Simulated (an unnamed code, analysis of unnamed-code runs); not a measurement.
# V_As (site 1) in monolayer As2S3: energy, spin and levels, part 3 of 3

We look for the structure, spin, formation energy and gap states of neutral V_As (site 1) in monolayer As2S3. Model: a cell of 40 host atoms with 1 As taken out.

unnamed code; plane-wave PAW DFT, PBE; supercells relaxed in a periodic cell with vacuum, the primitive cell and the final single points with the Coulomb interaction cut along the normal.

So far. Step 4 (Band edges against the vacuum level): The band edges were searched for over the zone, on the density of this mesh. The valence top lies 5.77 eV and the conduction bottom 3.48 eV below the vacuum level: a gap of 2.29 eV. Step 5 (Relaxing the neutral defect): With the common shift of the atoms taken out, the largest displacement is 1.38 Å, and the sheet with its defect is 0.81 Å thicker than the perfect one.

### 6. Energies and states on the vacuum scale

Level of this step: plane-wave PAW DFT, PBE, Coulomb cut-off along the normal; single point of a defect in a monolayer on the structure relaxed with PBE (unnamed code).

Single points with the cut-off give energies without the images along the normal, and levels against the vacuum; the images in the plane remain.

The cell differs from the one that the last finished run ended in (c 17.000 → 32.000 Å).

Contents of q0_M1.point.pbe/input.yaml:

```yaml
crystal:
  lattice:
    - [18.18153848, 0.0139452, 0.0]
    - [-0.00948043, 11.84510691, 0.0]
    - [0.0, 0.0, 32.0]
  atoms:
    - { symbol: As, position: [0.0036935, 0.01238277, 0.5292791] }
    - { symbol: As, position: [0.08026167, 0.25862744, 0.47670144] }
[... 7 atom lines left out ...]
    - { symbol: S, position: [0.48298613, 0.48770019, 0.47924704] }
[... 2 atom lines left out ...]
    - { symbol: As, position: [0.35025134, 0.51531424, 0.48304937] }
[... 3 atom lines left out ...]
    - { symbol: S, position: [0.36857789, 0.69875603, 0.49834665] }
[... 10 atom lines left out ...]
    - { symbol: S, position: [0.55146685, 0.29093001, 0.50624607] }
[... 2 atom lines left out ...]
    - { symbol: As, position: [0.5582303, 0.75121846, 0.48002933] }
[... 3 atom lines left out ...]
    - { symbol: S, position: [0.53992811, 0.58728507, 0.51978602] }
[... 3 atom lines left out ...]
    - { symbol: S, position: [0.94479193, 0.97398201, 0.46767697] }
  periodic: [true, true, false]
basis:
  ecutwfc: 420
  xc_grid: 2
hamiltonian:
  xc: pbe
kpoints:
  mp_grid: { grid: [1, 1, 1] }
magnetization:
  spin_polarized: true
  initial_magnetization: 1
  spin_locking: { lock_magnetization: hard }
scf:
  occupations: { method: fixed }
  max_iter: 80
output:
  forces: true
  eigenvalues: true
  eigenstates: { localisation: true }
  populations: true
  band_densities: [{ bands: [v1, v1] }, { bands: [c1, c1] }]
  write_density: true
  write_potential: true
  volumetric_format: npy
checkpoint:
  write: "../q0_M1.point.pbe.run"
  compress: false
  write_wavefunctions: false
  write_every: 100000
```

On the command line:

```bash
> dft run input.yaml --threads 4 --pin off --max-ram 9420MiB --backend cpu --events-out ev --progress --plain --runs-dir out
```

Numbers of over 12 decimals in the logs are rounded to 6 here.

The program printed:

```text
[...]
Crystal: 39 atoms, lattice volume = 6891.597 Å³
Basis set: ecut = 420 eV, 134697 PW (Γ), exchange–correlation on 250×160×432 points (8 copies of the dense FFT grid, shifted against one another)
Bands: 224, of which v1, the nominal top of the filled ones, is band 185 counted from 1 (184 counted from 0)
Symmetry: 1 space group operations
[...]
k-points: 1
[...]
Starting moments: Σ|m| = 1 μB on 39 of 39 sites
[...]
SCF iter   1: F=—  HF=-94500.800610 eV  |F-HF|=—  |Δ(HF+E_count)|=         —  Δρ=7.58e-3 (↑7.58e-3 ↓7.55e-3)  dr2=2.19e1  dr2_m=9.78e-2  M=1.000 μB ∫|m|=1.043 μB  β_m=0.30  ethr=3.10e-3  ⟨swp⟩=6.0  Hψ=1634  notcnv=0  defer=64
[...]
SCF iter  16: F=-94495.371329 eV  HF=-94495.371329 eV  |F-HF|=8.73e-10  |Δ(HF+E_count)|=   1.02e-9  Δρ=5.39e-8 (↑5.39e-8 ↓5.05e-8)  dr2=6.83e-10  dr2_m=8.89e-11  M=1.000 μB ∫|m|=1.128 μB  ethr=1.00e-12  ⟨swp⟩=7.5  Hψ=2169  notcnv=0
SCF 1 converged in 16 iterations: F = -94495.371329 eV  dr2 = 6.83e-10
[...]
SCF converged after 16 iterations
[...]
the last check of whether an eigenvalue changes by more than its tolerance under the output density was not made (no_room)
Magnetization: 1.0000 μB (185.0000 up, 184.0000 down)
Absolute magnetization: 1.1268 μB (∫|ρ↑−ρ↓|, with the PAW one-centre terms)
[...]
Per-site moments (μB) at R_I (Å): [(-3.7355790077282424e-5, 0.944223), (-1.2900219158020313e-5, 0.942863), (0.000154998, 0.943893), [... 36 left out ...]
Free energy (F): -94495.371329 eV
[...]
Internal energy: -94495.371329 eV  (E = F + TS)
E sigma→0 (E₀):  -94495.371329 eV
Fermi energy:    -5.560655 (↑ -5.560655, ↓ -5.893697) eV
[...]
--- Forces (eV/Å), atoms counted from 1 ---
  atom   1  As     0.00945361    -0.00389592     0.00507787
  atom   2  As     0.00120276    -0.01361437     0.01041353
  [... 4 atoms left out ...]
  atom   7  S     -0.01190105    -0.00922179    -0.00690425
  [... 1 atom left out ...]
  atom   9  S     -0.01444792    -0.01935776    -0.00705629
  atom  10  S      0.00901205     0.00983568    -0.01095491
  [... 2 atoms left out ...]
  atom  13  As    -0.00218842     0.01960195     0.01591484
  [... 3 atoms left out ...]
  atom  17  S     -0.02343196    -0.00843376    -0.00142625
  [... 4 atoms left out ...]
  atom  22  As     0.00389803     0.00958265    -0.00068510
  [... 5 atoms left out ...]
  atom  28  S     -0.00043758    -0.00785841    -0.00298138
  [... 2 atoms left out ...]
  atom  31  As     0.01225960     0.01353877     0.00342890
  [... 3 atoms left out ...]
  atom  35  S      0.00507973    -0.01794064     0.01000607
  [... 1 atom left out ...]
  atom  37  S      0.00078742    -0.00584773    -0.02057415
  [... 2 atoms left out ...]
  max |Σ_I F_I| component: 5.79e-6 eV/Å
--- Band table (eV) ---
[...]
° read free of the cell's end (the report's vacuum.weakly_bound_levels)
--- Löwdin populations: 39 sites ---
  site symbol       q [e]    m [muB]
     0     As     14.5332    -0.0001
     1     As     14.5201    -0.0001
  [... 4 atoms left out ...]
     6      S      6.2001     0.0015
  [... 1 atom left out ...]
     8      S      6.1851     0.0134
     9      S      5.9441     0.2442
  [... 2 atoms left out ...]
    12     As     14.5700     0.0437
  [... 3 atoms left out ...]
    16      S      6.1709     0.0025
  [... 4 atoms left out ...]
    21     As     14.5277    -0.0154
  [... 5 atoms left out ...]
    27      S      6.2176     0.5230
  [... 2 atoms left out ...]
    30     As     14.5491     0.0038
  [... 3 atoms left out ...]
    34      S      6.0157     0.0078
  [... 1 atom left out ...]
    36      S      6.2221     0.0124
  [... 2 atoms left out ...]
  spilling = 0.006602 (of n_electrons = 369.000000)
--- Band densities, each state counted as filled ---
  window                                       electrons  max residual (eV)  cut levels
  bands: [v1, v1]                    1.000000 + 1.000000             2.4e-4           0
  bands: [c1, c1]                    1.000000 + 1.000000             3.6e-4           0
```

Elapsed: 3.3 min, on 4 threads of Arm Neoverse V1, shared host; peak memory 8.1 GiB; 13 min of CPU time.

With the cut-off the largest force on the relaxed structure is 0.030 eV/Å, so the structure stays at rest.

States next to the filling edge at the first k-point, on the run's own zero (eigenstates.tsv). The participation number counts the atoms that a state is spread over, of 39; bands count from 0.

```
spin  band  energy (eV)  occupation  participation  largest share on  share
down   178       -6.117        1.00           15.5               S35   0.13
down   179       -6.099        1.00           15.5               S26   0.15
down   180       -6.098        1.00           20.3               S16   0.10
down   181       -6.010        1.00           17.0               S16   0.14
down   182       -5.914        1.00           21.6               S16   0.09
down   183       -5.894        1.00            9.5               S27   0.26
down   184       -4.990        0.00            4.3               S28   0.42
down   185       -3.501        0.00           13.1              As13   0.18
down   186       -3.401        0.00           25.1               As2   0.06
down   187       -3.273        0.00           24.2              As33   0.10
down   188       -3.220        0.00           21.3               As4   0.09
  up   179       -6.117        1.00           19.4               S26   0.12
  up   180       -6.113        1.00           19.9                S7   0.12
  up   181       -6.023        1.00           15.6               S16   0.15
  up   182       -5.939        1.00           10.9               S27   0.25
  up   183       -5.922        1.00           20.5               S16   0.10
  up   184       -5.561        1.00            5.7               S28   0.33
  up   185       -3.572        0.00           10.0              As13   0.21
  up   186       -3.409        0.00           24.8               As2   0.06
  up   187       -3.285        0.00           24.3              As33   0.10
  up   188       -3.240        0.00           21.9               As4   0.08
  up   189       -3.216        0.00           27.0              As11   0.08
```

Under PBE at the zone centre alone, the highest filled state is spin up, spread over 6 of 39 atoms, and the lowest empty one, 0.57 eV above it, is spin down, spread over 4 of 39 atoms.

Valence electrons by atom (Löwdin), nearest atoms first, with the excess over far atoms of the same element, which can also hold differences between inequivalent host sites (the log counts sites from 0):

```
atom  distance from the centre (Å)  electrons  excess
 S35                          1.26      6.016  -0.196
 S10                          1.49      5.944  -0.268
 S28                          2.73      6.218   0.006
As13                          3.02     14.570   0.042
 S17                          3.43      6.171  -0.041
As31                          3.45     14.549   0.021
  S9                          3.64      6.185  -0.027
 S37                          4.35      6.222   0.010
```

The largest moments in the atoms' spheres: S28 0.31, S10 0.13, S26 0.04, As13 0.02, S20 0.01, S37 0.01 μB.

Spin density in the ca plane at fractional y = 0.502, through the centre, with atoms of S and As within 0.45 Å of it.

Ten even steps from '0' (-0.12 × 1e-2 e/Å³) to '9' (2.26 × 1e-2 e/Å³), each cell a mean:
```
00000000000000000000000000000000000000000000
00000000000000000000000000000000000000000000
00000000000000000000000000000000000000000000
00000000000000000000000000000000000000000000
00000000000000000000000000000000000000000000
00000000000000000000000000000000000000000000
00000000000000000000000000000000000000000000
00000000000000000000000000000000000000000000
00000000000000000000000000000000000000000000
00000000000000000000011110000000000000000000
00000000000000000000001110000000000000000000
00000000000000000015730000000000000000000000
00000000000000014962962000000000000000000000
00000000000000014651000000000000000000000000
00000000000000001343210000000000000000000000
00000000000000000100101100000000000000000000
00000000000000012454101210000000000000000000
00000000000000001111000100000000000000000000
00000000000000000000000000000000000000000000
00000000000000000000000000000000000000000000
00000000000000000000000000000000000000000000
00000000000000000000000000000000000000000000
00000000000000000000000000000000000000000000
00000000000000000000000000000000000000000000
```
Columns run along c (16.0 Å, from fractional 0.27 to 0.77 of the cell), rows up along a (18.2 Å). Atoms in or near the plane, at fractional coordinates: S at (0.48, 0.48), As at (0.52, 0.99), As at (0.48, 0.35), S at (0.46, 0.95), As at (0.47, 0.82).

Valence density in the ca plane at fractional y = 0.502, through the centre, with atoms of S and As within 0.45 Å of it. It is the smooth field of the valence electrons, not physical close to the nuclei.

Ten steps, logarithmic in the rise over the least value, from '0' (0 e/Å³) to '9' (16 e/Å³), each cell a mean:
```
00000000000001234433479852100000000000000000
00000000000001244433223221000000000000000000
00000000000000123332100000000000000000000000
00000000000000136874211110000000000000000000
00000000000000247985333332000000000000000000
00000000000000012222223332000000000000000000
00000000000000000000011110000000000000000000
00000000000000000000000000000000000000000000
00000000000000000000000000000000000000000000
00000000000000000000011000000000000000000000
00000000000000000111222210000000000000000000
00000000000000012333332110000000000000000000
00000000000000013433431000000000000000000000
00000000000000002333210000000000000000000000
00000000000000001355421000000000000000000000
00000000000000013699733333210000000000000000
00000000000000001355333444320000000000000000
00000000000000000000112333210000000000000000
00000000000000000000000010000000000000000000
00000000000000000000000000000000000000000000
00000000000000000001121100000000000000000000
00000000000000000012222100000000000000000000
00000000000000000001222210000000000000000000
00000000000000011112369842000000000000000000
```
Columns run along c (16.0 Å, from fractional 0.27 to 0.77 of the cell), rows up along a (18.2 Å). Atoms in or near the plane, at fractional coordinates: S at (0.48, 0.48), As at (0.52, 0.99), As at (0.48, 0.35), S at (0.46, 0.95), As at (0.47, 0.82).

Electrostatic potential energy in the ca plane at fractional y = 0.502, through the centre, with atoms of S and As within 0.45 Å of it. With pseudopotentials it is smooth inside the atoms' cores, unlike the true potential.

Ten even steps from '0' (-22 eV) to '9' (0 eV), each cell a mean:
```
99999999999999720024147614899999999999999999
99999999999998500015654468999999999999999999
99999999999999853246889999999999999999999999
99999999999998622531578889999999999999999999
99999999999998614751341147999999999999999999
99999999999999975446762258999999999999999999
99999999999999999999999999999999999999999999
99999999999999999999999999999999999999999999
99999999999999999999999999999999999999999999
99999999999999999999999999999999999999999999
99999999999999999887766789999999999999999999
99999999999999985100256789999999999999999999
99999999999999983000058999999999999999999999
99999999999999987433589999999999999999999999
99999999999999986222258999999999999999999999
99999999999999983289315434799999999999999999
99999999999999987322243000279999999999999999
99999999999999999888887433689999999999999999
99999999999999999999999999999999999999999999
99999999999999999999999999999999999999999999
99999999999999999999878999999999999999999999
99999999999999999997546899999999999999999999
99999999999999999998654578999999999999999999
99999999999999998886225415899999999999999999
```
Columns run along c (16.0 Å, from fractional 0.27 to 0.77 of the cell; values clipped at the 3rd and 97th percentile), rows up along a (18.2 Å). Atoms in or near the plane, at fractional coordinates: S at (0.48, 0.48), As at (0.52, 0.99), As at (0.48, 0.35), S at (0.46, 0.95), As at (0.47, 0.82).

Formation energy from total energies, with As (grey arsenic (A7)) as references:

```
total moment (μB)  formation energy (eV)
                1                   1.60
```

At the limits that the elements set: 1.60 eV (As-rich) and 1.24 eV (S-rich); other compounds of these elements are not counted.

Levels in the gap that spread over about a quarter of the atoms at most (wider ones, and those within about 0.1 eV of an edge, are left out):

```
spin  occupation  above the perfect sheet's valence top (eV)  atoms it spreads over
down        0.00                                        0.78                    4.3
  up        1.00                                        0.21                    5.7
```

### 7. Summary of results

```
valence top of the perfect sheet below vacuum                               : 5.77 eV
gap of the perfect sheet (PBE)                                              : 2.29 eV
largest displacement, common shift taken out                                : 1.38 Å
atoms nearest to the centre                                                 : S 1.26, S 1.49, S 2.73, As 3.02, S 3.43, As 3.45 Å
formation energy, elements as references (PBE)                              : 1.60 eV
moment of the lowest state among those obtained                             : 1 μB
levels over 0.1 eV inside the gap, on about a quarter of the atoms or fewer : 2
```

What this shows: Under PBE the neutral defect costs 1.60 eV against the perfect sheet and the elements' reference phases, with the moment held at 1 μB, the only one obtained. 2 localised Kohn–Sham levels lie inside the gap, counting those on about a quarter of the atoms or fewer and clear of the band edges; the highest filled one is 0.21 eV above the valence top; the lowest empty one is 1.51 eV below the conduction bottom. Not obtained: single point, charge 0, PBE0 at 1 μB (refused). Keep in mind: the images lie 11.8 Å apart in the plane; semilocal functionals make the gap too small and spread bound carriers; Kohn–Sham levels are not transition levels, and excitons, strong in sheets, are left out; a free-standing sheet, no substrate.

[Logs are printed without paths, hosts, clocks, repeated set-up lines and the standing remarks that a program may print on its own settings, such as how far it seeks lower states.]

[Hosts, paths, dates, database ids (printed as entryN), source tags and the programs' standing remarks are cut or masked in the printed files.]

[Maps of the electrostatic potential energy from the unnamed code leave out the sawtooth potential of an applied field or a dipole correction, so their vacuum need not be flat.]
